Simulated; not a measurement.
**Si_O in ZrO2 (P2_1/c), charge 0**

Aim: the structure, spin and electronic states of Si_O in ZrO2 (P2_1/c) with charge 0. The model is a cell of 96 host atoms with 1 O taken out and 1 Si put in.

Program: an electronic-structure code. Level of theory: plane-wave PAW DFT, r2SCAN and PBEsol; relaxation and single points of a defect supercell. Results are calculated unless marked as measured.

## 1. Set-up

The cell holds 96 atoms: 32 Zr, 63 O and 1 Si. Its edges and angles: a = 10.304 Å, b = 10.454 Å, c = 10.658 Å, α = 90.0°, β = 99.4°, γ = 90.0°. It derives from ZrO2 (space group P2_1/c). Nearest the centre at fractional (0.465, 0.417, 0.578): Si24 at 0.00 Å, Zr14 at 2.05 Å, Zr88 at 2.07 Å, Zr1 at 2.16 Å, O10 at 2.55 Å, O77 at 2.58 Å, O23 at 2.80 Å, O11 at 2.80 Å.

Screening for the image-charge correction: ε∞ = principal values (4.99, 5.46, 5.48), ε0 = principal values (17.55, 22.75, 24.92), computed on the host (DFPT, PBEsol, on the r2SCAN cell), and a cell off the functional's own equilibrium shifts the ionic part.

The cell's shortest repeat is 10.3 Å.

## 2. Geometry, r2SCAN

Each atom starts 0.05 Å or so off its site in a random direction. Forces are taken at one point at (¼, ¼, ¼).

q0.relax/input.yaml

```yaml
crystal:
  lattice:
    - [5.15224356, 0.0, 0.00176417]
    - [0.0, 5.22701853, 0.0]
    - [-0.87177064, 0.0, 5.25741753]
  atoms:
    - { symbol: Zr, position: [0.7238563, 0.95788826, 0.79024022] }
    - { symbol: Zr, position: [0.7238563, 0.54211174, 0.29024022] }
    - { symbol: Zr, position: [0.2761437, 0.45788826, 0.70975978] }
    - { symbol: Zr, position: [0.2761437, 0.04211174, 0.20975978] }
    - { symbol: O, position: [0.06920479, 0.16631108, 0.84402479] }
    - { symbol: O, position: [0.06920479, 0.33368892, 0.34402479] }
    - { symbol: O, position: [0.55039684, 0.25737204, 0.0220931] }
    - { symbol: O, position: [0.44960316, 0.75737204, 0.4779069] }
    - { symbol: O, position: [0.55039684, 0.24262796, 0.5220931] }
    - { symbol: O, position: [0.44960316, 0.74262796, 0.9779069] }
    - { symbol: O, position: [0.93079521, 0.66631108, 0.65597521] }
    - { symbol: O, position: [0.93079521, 0.83368892, 0.15597521] }
  supercell: [2, 2, 2]
  defects: [{ substitution: { at: 23, symbol: Si } }]
basis:
  ecutwfc: 500
  xc_grid: 2
hamiltonian:
  xc: r2scan
  pseudopotentials: { kind: paw, paw: { folder: soft_1 } }
kpoints:
  mp_grid: { grid: [1, 1, 1], shift: [0.25, 0.25, 0.25] }
scf:
  occupations: { method: fixed }
  max_iter: 60
output:
  forces: true
  charged_corrections:
    epsilon: [[5.41, 0.0, 0.17], [0.0, 5.46, 0.0], [0.17, 0.0, 5.06]]
    static_epsilon: [[24.57, 0.0, 1.56], [0.0, 22.75, 0.0], [1.56, 0.0, 17.9]]
relax:
  f_tol: 0.02
  max_steps: 80
  random_displacement: { amplitude: 0.05, seed: 2974 }
checkpoint:
  write: "../q0.relax.run"
  compress: false
  write_wavefunctions: true
  write_every: 100000
```

Started as:

```bash
$ dft run input.yaml --threads 4 --pin off --max-ram 15073MiB --backend cpu --events-out ev --progress --plain --runs-dir out
```

Numbers of over 12 decimals in the logs are rounded to 6 here.

The log of the run:

```text
[... repeated set-up lines and file paths are left out, and long positions are rounded to six places ...]
Engine: dft, aarch64-unknown-linux-gnu
Pseudopotentials: kind: paw
Pseudopotential: Zr, paw, valence charge 12, recommended cutoff 500 eV (meta_gga), soft_1/Zr.paw
Pseudopotential: O, paw, valence charge 6, recommended cutoff 500 eV (meta_gga), soft_1/O.paw
Pseudopotential: Si, paw, valence charge 4, recommended cutoff 500 eV (meta_gga), soft_1/Si.paw
Functional definition: r2SCAN
  parameter k0 = 0.174
  parameter k1 = 0.065
  parameter a1 = 4.9479
  exchange = r2scan_x(k0 = k0, k1 = k1, a1 = a1)
  correlation = r2scan_c
Crystal: 96 atoms, lattice volume = 1132.759 Å³
Basis set: ecut = 500 eV, 28759 PW (Γ), exchange–correlation on 160×160×160 points (8 copies of the dense FFT grid, shifted against one another)
Bands: 479, of which v1, the nominal top of the filled ones, is band 383 counted from 1 (382 counted from 0)
Symmetry: 1 space group operations
k-points: 1
Non-local potential: Zr, projectors of the file, l = 0: 3, l = 1: 2, l = 2: 2, l = 3: 1
Non-local potential: O, projectors of the file, l = 0: 2, l = 1: 2, l = 2: 1
Non-local potential: Si, projectors of the file, l = 0: 2, l = 1: 2, l = 2: 1
PAW form: soft (Blöchl's): semilocal exchange-correlation on the pseudo side does not see the compensation charge
PAW frozen core: Zr, regenerated for the run's functional (the file was generated under x = pbe(κ = 0.804, μ = 0.219515), c = pbe(β = 0.066725))
PAW frozen core: O, regenerated for the run's functional (the file was generated under x = pbe(κ = 0.804, μ = 0.219515), c = pbe(β = 0.066725))
PAW frozen core: Si, regenerated for the run's functional (the file was generated under x = pbe(κ = 0.804, μ = 0.219515), c = pbe(β = 0.066725))
PAW one-centre angular grid: Zr, 590 points (default); XC on 160 Gauss nodes
PAW one-centre angular grid: O, 302 points (default); XC on 160 Gauss nodes
PAW one-centre angular grid: Si, 302 points (default); XC on 160 Gauss nodes
Initial density: superposition of atomic densities (chi_scale 0.1, normalization cell, long waves kept (reshape's long-wave potential 0.43 eV rms))
Initial wavefunctions: pseudopotential atomic-orbital guess
Functional: x = r2scan, c = r2scan; τ floored in thin density (d = 2e-4 eV/Å³)
SCF iter   1: F=—  HF=-170880.363056 eV  |F-HF|=—  |Δ(HF+E_count)|=         —  Δρ=6.46e-2  dr2=9.49e1  dr2_τ=8.00e0  ethr=3.10e-3  ⟨swp⟩=5.0  Hψ=1586  notcnv=0  defer=93
preconditioner: auto → Resta (q_TF=auto, 2.556 Å⁻¹)  ε∞=3.8  [insulator: Δε(μ)=0.207 eV  Ē_g=17.485 eV  n_scr=316 (ndim 8)  ℏωp=29.1 eV  f_vac=0.000  ε∞_Penn≈3.8]
SCF iter   2: F=—  HF=-170875.413109 eV  |F-HF|=—  |Δ(HF+E_count)|=    4.95e0  Δρ=3.74e-2  dr2=1.42e1  dr2_τ=1.46e0  ethr=3.10e-3  ⟨swp⟩=4.0  Hψ=785  notcnv=0  defer=91
SCF iter   3: F=—  HF=-170877.254057 eV  |F-HF|=—  |Δ(HF+E_count)|=    1.84e0  Δρ=2.09e-2  dr2=3.93e0  dr2_τ=3.46e-1  ethr=1.85e-3  ⟨swp⟩=2.0  Hψ=714  notcnv=0  defer=93
SCF iter   4: F=—  HF=-170878.027536 eV  |F-HF|=—  |Δ(HF+E_count)|=   7.73e-1  Δρ=1.46e-2  dr2=2.99e0  dr2_τ=2.26e-1  ethr=5.13e-4  ⟨swp⟩=3.0  Hψ=727  notcnv=0  defer=94
SCF iter   5: F=—  HF=-170877.743113 eV  |F-HF|=—  |Δ(HF+E_count)|=   2.84e-1  Δρ=7.48e-3  dr2=8.20e-1  dr2_τ=6.23e-2  ethr=3.91e-4  ⟨swp⟩=5.0  Hψ=590  notcnv=0  defer=94
SCF iter   6: F=—  HF=-170877.681671 eV  |F-HF|=—  |Δ(HF+E_count)|=   6.14e-2  Δρ=3.73e-3  dr2=1.79e-1  dr2_τ=1.02e-2  ethr=1.07e-4  ⟨swp⟩=3.0  Hψ=707  notcnv=0  defer=94
SCF iter   7: F=—  HF=-170877.681361 eV  |F-HF|=—  |Δ(HF+E_count)|=   3.10e-4  Δρ=3.89e-3  dr2=1.98e-1  dr2_τ=1.00e-2  ethr=2.33e-5  ⟨swp⟩=3.0  Hψ=584  notcnv=0  defer=94
SCF iter   8: F=—  HF=-170877.678290 eV  |F-HF|=—  |Δ(HF+E_count)|=   3.07e-3  Δρ=1.56e-3  dr2=3.05e-2  dr2_τ=1.75e-3  ethr=2.33e-5  ⟨swp⟩=2.0  Hψ=392  notcnv=0  defer=94
SCF iter   9: F=—  HF=-170877.679431 eV  |F-HF|=—  |Δ(HF+E_count)|=   1.14e-3  Δρ=1.25e-3  dr2=1.94e-2  dr2_τ=1.29e-3  ethr=3.98e-6  ⟨swp⟩=2.0  Hψ=582  notcnv=0  defer=94
SCF iter  10: F=—  HF=-170877.679806 eV  |F-HF|=—  |Δ(HF+E_count)|=   3.75e-4  Δρ=1.29e-3  dr2=2.09e-2  dr2_τ=2.42e-4  ethr=2.54e-6  ⟨swp⟩=2.0  Hψ=390  notcnv=0  defer=93
SCF iter  11: F=—  HF=-170877.679720 eV  |F-HF|=—  |Δ(HF+E_count)|=   8.65e-5  Δρ=7.59e-4  dr2=7.11e-3  dr2_τ=5.04e-4  ethr=2.54e-6  ⟨swp⟩=2.0  Hψ=390  notcnv=0  defer=93
SCF iter  12: F=—  HF=-170877.678020 eV  |F-HF|=—  |Δ(HF+E_count)|=   1.70e-3  Δρ=9.48e-4  dr2=1.12e-2  dr2_τ=1.43e-4  ethr=9.28e-7  ⟨swp⟩=1.0  Hψ=479  notcnv=0  defer=93
SCF iter  13: F=—  HF=-170877.677821 eV  |F-HF|=—  |Δ(HF+E_count)|=   1.99e-4  Δρ=1.36e-4  dr2=2.16e-4  dr2_τ=2.82e-5  ethr=9.28e-7  ⟨swp⟩=1.0  Hψ=388  notcnv=0  defer=93
SCF iter  14: F=—  HF=-170877.677828 eV  |F-HF|=—  |Δ(HF+E_count)|=   6.76e-6  Δρ=1.39e-4  dr2=2.49e-4  dr2_τ=9.68e-6  ethr=2.82e-8  ⟨swp⟩=2.0  Hψ=584  notcnv=0  defer=93
SCF iter  15: F=—  HF=-170877.677824 eV  |F-HF|=—  |Δ(HF+E_count)|=   4.07e-6  Δρ=7.11e-5  dr2=6.26e-5  dr2_τ=6.90e-7  ethr=2.82e-8  ⟨swp⟩=2.0  Hψ=389  notcnv=0  defer=93
SCF iter  16: F=-170877.677822 eV  HF=-170877.677823 eV  |F-HF|=1.06e-6  |Δ(HF+E_count)|=   1.04e-6  Δρ=1.23e-5  dr2=1.88e-6  dr2_τ=3.02e-8  ethr=1.31e-9  ⟨swp⟩=3.0  Hψ=1445  notcnv=0
SCF 1 converged in 16 iterations: F = -170877.677822 eV  dr2 = 1.88e-6
  greatest PAW one-centre occupation: 1.005 electrons in one spin orbital (limit 2), on the Zr atom at site 13 (counted from 0), in its partial waves of l = 0
relax step   1: F+E_penalty+E_count = -170877.67782154 eV  Δ(F+E_penalty+E_count) = +0.000e0 eV  max|allowed force component| = 9.073e0 eV/Å  Δτ_max = 0.0000 Å  (16 SCF iters, dr2 threshold 1.00e-5 eV, accepted)
[... the SCF cycles and remarks between the steps are left out from here to the last step ...]
relax step   2: F+E_penalty+E_count = -170882.53773890 eV  Δ(F+E_penalty+E_count) = -4.860e0 eV  max|allowed force component| = 3.931e0 eV/Å  Δτ_max = 0.1948 Å  (16 SCF iters, dr2 threshold 1.00e-4 eV, accepted)
relax step   3: F+E_penalty+E_count = -170884.62220468 eV  Δ(F+E_penalty+E_count) = -2.084e0 eV  max|allowed force component| = 1.324e0 eV/Å  Δτ_max = 0.1983 Å  (8 SCF iters, dr2 threshold 1.00e-4 eV, accepted)
relax step   4: F+E_penalty+E_count = -170885.39968353 eV  Δ(F+E_penalty+E_count) = -7.775e-1 eV  max|allowed force component| = 1.346e0 eV/Å  Δτ_max = 0.1950 Å  (6 SCF iters, dr2 threshold 1.00e-4 eV, accepted)
relax step   5: F+E_penalty+E_count = -170885.96617131 eV  Δ(F+E_penalty+E_count) = -5.665e-1 eV  max|allowed force component| = 9.075e-1 eV/Å  Δτ_max = 0.1951 Å  (6 SCF iters, dr2 threshold 1.00e-4 eV, accepted)
relax step   6: F+E_penalty+E_count = -170886.39184426 eV  Δ(F+E_penalty+E_count) = -4.257e-1 eV  max|allowed force component| = 6.972e-1 eV/Å  Δτ_max = 0.1910 Å  (6 SCF iters, dr2 threshold 1.00e-4 eV, accepted)
relax step   7: F+E_penalty+E_count = -170886.70308391 eV  Δ(F+E_penalty+E_count) = -3.112e-1 eV  max|allowed force component| = 4.536e-1 eV/Å  Δτ_max = 0.1959 Å  (6 SCF iters, dr2 threshold 1.00e-4 eV, accepted)
relax step   8: F+E_penalty+E_count = -170886.91556055 eV  Δ(F+E_penalty+E_count) = -2.125e-1 eV  max|allowed force component| = 8.752e-1 eV/Å  Δτ_max = 0.1945 Å  (6 SCF iters, dr2 threshold 8.71e-5 eV, accepted)
relax step   9: F+E_penalty+E_count = -170887.18617435 eV  Δ(F+E_penalty+E_count) = -2.706e-1 eV  max|allowed force component| = 9.065e-1 eV/Å  Δτ_max = 0.1951 Å  (6 SCF iters, dr2 threshold 1.00e-4 eV, accepted)
relax step  10: F+E_penalty+E_count = -170887.33835916 eV  Δ(F+E_penalty+E_count) = -1.522e-1 eV  max|allowed force component| = 1.386e0 eV/Å  Δτ_max = 0.1258 Å  (6 SCF iters, dr2 threshold 1.00e-4 eV, accepted)
relax step  11: F+E_penalty+E_count = -170887.42030436 eV  Δ(F+E_penalty+E_count) = -8.195e-2 eV  max|allowed force component| = 5.118e-1 eV/Å  Δτ_max = 0.1250 Å  (7 SCF iters, dr2 threshold 1.00e-4 eV, accepted)
relax step  12: F+E_penalty+E_count = -170887.48284349 eV  Δ(F+E_penalty+E_count) = -6.254e-2 eV  max|allowed force component| = 3.516e-1 eV/Å  Δτ_max = 0.0490 Å  (5 SCF iters, dr2 threshold 3.57e-5 eV, accepted)
relax step  13: F+E_penalty+E_count = -170887.51096534 eV  Δ(F+E_penalty+E_count) = -2.812e-2 eV  max|allowed force component| = 2.973e-1 eV/Å  Δτ_max = 0.0832 Å  (6 SCF iters, dr2 threshold 1.69e-5 eV, accepted)
relax step  14: F+E_penalty+E_count = -170887.52823433 eV  Δ(F+E_penalty+E_count) = -1.727e-2 eV  max|allowed force component| = 1.333e-1 eV/Å  Δτ_max = 0.0176 Å  (4 SCF iters, dr2 threshold 4.17e-5 eV, accepted)
relax step  15: F+E_penalty+E_count = -170887.53190849 eV  Δ(F+E_penalty+E_count) = -3.674e-3 eV  max|allowed force component| = 1.182e-1 eV/Å  Δτ_max = 0.0270 Å  (6 SCF iters, dr2 threshold 3.57e-6 eV, accepted)
relax step  16: F+E_penalty+E_count = -170887.53406133 eV  Δ(F+E_penalty+E_count) = -2.153e-3 eV  max|allowed force component| = 1.267e-1 eV/Å  Δτ_max = 0.0286 Å  (6 SCF iters, dr2 threshold 2.81e-6 eV, accepted)
relax step  17: F+E_penalty+E_count = -170887.53609147 eV  Δ(F+E_penalty+E_count) = -2.030e-3 eV  max|allowed force component| = 1.744e-2 eV/Å  Δτ_max = 0.0149 Å  (4 SCF iters, dr2 threshold 1.26e-5 eV, accepted)
iter 1 solved again at ethr=8.83e-10 eV; its pass at ethr=3.10e-3 eV (dr2=6.76e-6 eV) is discarded
SCF iter   1: F=—  HF=-170887.536093 eV  |F-HF|=—  |Δ(HF+E_count)|=         —  Δρ=2.79e-5  dr2=6.77e-6  dr2_τ=9.35e-7  ethr=8.83e-10  ⟨swp⟩=1.0  Hψ=1162  notcnv=0  defer=90
SCF iter   2: F=—  HF=-170887.536093 eV  |F-HF|=—  |Δ(HF+E_count)|=   3.38e-7  Δρ=1.30e-5  dr2=1.64e-6  dr2_τ=1.59e-7  ethr=8.83e-10  ⟨swp⟩=2.0  Hψ=644  notcnv=0  defer=90
SCF iter   3: F=—  HF=-170887.536094 eV  |F-HF|=—  |Δ(HF+E_count)|=   5.05e-7  Δρ=7.20e-6  dr2=5.50e-7  dr2_τ=2.95e-8  ethr=2.14e-10  ⟨swp⟩=2.0  Hψ=644  notcnv=0  defer=90
SCF iter   4: F=-170887.536094 eV  HF=-170887.536094 eV  |F-HF|=2.97e-9  |Δ(HF+E_count)|=   2.42e-7  Δρ=1.01e-6  dr2=1.10e-8  dr2_τ=1.54e-9  ethr=1.31e-11  ⟨swp⟩=3.0  Hψ=1992  notcnv=0
SCF 18 converged in 4 iterations: F = -170887.536094 eV  dr2 = 1.10e-8
relax step  18: F+E_penalty+E_count = -170887.53609398 eV  Δ(F+E_penalty+E_count) = -2.502e-6 eV  max|allowed force component| = 1.747e-2 eV/Å  Δτ_max = 0.0000 Å  (4 SCF iters, accepted)
NSCF: frozen V_eff on 1 k-points
the band table was solved once a step of the walk had ended and its energy, with any forces and stress, was formed, with the checks that follow a solve (1994 applications of the Hamiltonian). They found nothing against the state; [...]
iter 1 solved again at ethr=1.44e-12 eV; its pass at ethr=3.10e-3 eV (dr2=1.11e-8 eV) is discarded
SCF iter   1: F=—  HF=-170887.536094 eV  |F-HF|=—  |Δ(HF+E_count)|=         —  Δρ=1.01e-6  dr2=1.10e-8  dr2_τ=1.54e-9  ethr=1.44e-12  ⟨swp⟩=2.0  Hψ=1699  notcnv=0
SCF iter   2: F=-170887.536094 eV  HF=-170887.536094 eV  |F-HF|=6.40e-10  |Δ(HF+E_count)|=  3.49e-10  Δρ=4.29e-7  dr2=2.72e-9  dr2_τ=2.08e-10  ethr=1.44e-12  ⟨swp⟩=3.0  Hψ=1092  notcnv=0
SCF 19 converged in 2 iterations: F = -170887.536094 eV  dr2 = 2.72e-9
NSCF: frozen V_eff on 1 k-points
the band table was solved once a step of the walk had ended and its energy, with any forces and stress, was formed, with the checks that follow a solve (1347 applications of the Hamiltonian). They found nothing against the state; [...]
SCF converged after 2 iterations
Free energy (F): -170887.536094 eV
Harris-Foulkes:  -170887.536094 eV  (|F-HF|=6.40e-10)
Internal energy: -170887.536094 eV  (E = F + TS)
E sigma→0 (E₀):  -170887.536094 eV
Fermi energy:    12.992174 eV
--- Per-component energies (eV) ---
  E_band       = -3557.305045
  E_kinetic    = 20921.825815
  E_local      = -39764.954476  (includes V_loc(G=0)·N_el)
  E_nonlocal   = 5572.976531
  E_hartree    = 13925.087595
  E_xc         = -9370.759099
  E_vxc        = -13065.900699  (∫ρ·V_xc dr)
  E_paw        = -106274.404082  (= ΣΔE_a)
  E_vpaw       = -5867.888314  (= ΣTr[D̂ρ^β])
  E_aug_tail   = 0.016784  (compensation charges beyond the density's cutoff)
  E_vtau       = 796.444216  (kinetic-family band-sum trace: ∫τ·v_τ [+ j·A + Jᵃ·Aᵃ] dr)
  E_ewald      = -55889.964699
  E_core_change = -7.360462  (= ΣΔE_core)
  E_smearing   = -0.000000  (= −TS)
  E_closure    = 0.000000  (closes the sum)
  Σ components = -170887.536094   (vs F -170887.536094, Δ=0.00e0)
--- Forces (eV/Å), atoms counted from 1 ---
  atom   1  Zr    -0.00020834    -0.00358499     0.00440909
  atom   2  Zr     0.00476730    -0.00751226    -0.00196597
  [... 7 atoms left out ...]
  atom  10  O      0.00024803     0.00819253    -0.00675265
  atom  11  O     -0.00871131     0.00940420     0.00256871
  [... 2 atoms left out ...]
  atom  14  Zr     0.01166891     0.01045230    -0.00692237
  [... 8 atoms left out ...]
  atom  23  O     -0.01003042     0.00671410    -0.00313074
  atom  24  Si    -0.01309958    -0.00040227    -0.00300311
  [... 41 atoms left out ...]
  atom  66  O     -0.00342792    -0.00234486    -0.00036330
  [... 10 atoms left out ...]
  atom  77  O     -0.01037118    -0.00540257     0.00024161
  [... 10 atoms left out ...]
  atom  88  Zr     0.00137528    -0.00377060    -0.00069867
  [... 1 atom left out ...]
  atom  90  O      0.00037421    -0.00204488    -0.00509397
  [... 6 atoms left out ...]
  max |Σ_I F_I| component: 1.86e-3 eV/Å
--- Band table (eV) ---
  k-point 0: bands = ["-39.0866", "-38.9500", "-38.9447", "-38.9342", [... 471 left out ...] "17.5390", "17.5450", "17.5984", "17.6409"]
--- Relaxed structure (18 steps of the walk, 18 accepted, 0 SCFs on fresh bases) ---
  F+E_penalty+E_count = -170887.53609398 eV   max|allowed force component| = 1.747e-2 eV/Å
  atoms:
    - { symbol: Zr, position: [0.363538, 0.483184, 0.392401] }
    - { symbol: Zr, position: [0.362144, 0.271459, 0.143961] }
    [... 7 atoms left out ...]
    - { symbol: O, position: [0.223869, 0.368360, 0.485960] }
    - { symbol: O, position: [0.465334, 0.330720, 0.334689] }
    [... 2 atoms left out ...]
    - { symbol: Zr, position: [0.355905, 0.270142, 0.655569] }
    [... 8 atoms left out ...]
    - { symbol: O, position: [0.450077, 0.301392, 0.857428] }
    - { symbol: Si, position: [0.443585, 0.500346, 0.655576] }
    [... 41 atoms left out ...]
    - { symbol: O, position: [0.534962, 0.176841, 0.668307] }
    [... 10 atoms left out ...]
    - { symbol: O, position: [0.543949, 0.576317, 0.421135] }
    [... 10 atoms left out ...]
    - { symbol: Zr, position: [0.669573, 0.513327, 0.599139] }
    [... 1 atom left out ...]
    - { symbol: O, position: [0.516391, 0.651141, 0.665095] }
    [... 6 atoms left out ...]
```

The job ended after 12 min (4 threads of Arm Neoverse V2, shared host; peak memory 4.2 GiB).

Step by step:

```csv
step,energy less that of the first step (eV),largest force component (eV/Å)
1,0.0000,9.0735
2,-4.8599,3.9307
3,-6.9444,1.3235
4,-7.7219,1.3464
5,-8.2883,0.9075
6,-8.7140,0.6972
7,-9.0253,0.4536
8,-9.2377,0.8752
9,-9.5084,0.9065
10,-9.6605,1.3861
11,-9.7425,0.5118
12,-9.8050,0.3516
13,-9.8331,0.2973
14,-9.8504,0.1333
15,-9.8541,0.1182
16,-9.8562,0.1267
17,-9.8583,0.0174
18,-9.8583,0.0175
```

The atoms that moved most (Å, from the sites as typed, ahead of the random displacement):

```csv
atom,dx,dy,dz,length
Si24,-0.360,0.875,0.815,1.249
O23,-0.209,-0.330,0.309,0.499
Zr88,0.334,-0.079,-0.061,0.349
O90,-0.176,-0.162,-0.073,0.250
O20,-0.165,-0.055,0.069,0.187
O43,-0.027,0.155,-0.078,0.175
O65,0.080,-0.140,-0.056,0.171
O91,0.124,0.076,-0.077,0.164
```

The largest force component ends at 0.0175 eV/Å, within the tolerance of 0.02 eV/Å. The energy fell by 9.86 eV, counted from the randomly displaced start.

Neighbours of Si24 at the end:

```csv
atom,distance (Å)
O90,1.742
Zr88,2.502
Zr14,2.571
O45,2.608
O43,2.658
Zr1,2.797
Zr13,2.798
O89,2.958
O77,2.964
O23,2.985
O10,2.994
Zr40,3.018
```

Among the atoms that came to bonding distance: O90–Si24 1.74 Å (from 2.85).

(Continued in part 2 of 2.)

[Logs are printed without paths, hosts, clocks, repeated set-up lines and the standing remarks that a program may print on its own settings, such as how far it seeks lower states.]

[Hosts, paths, dates, database ids (printed as entryN), source tags and the programs' standing remarks are cut or masked in the printed files.]

[A defect's name tells the site on which it was built; relaxed atoms can leave that site.]

[For some hosts the program warned that the k-mesh of the response run may be too coarse for force constants and the static dielectric constant; such warnings are not shown here.]
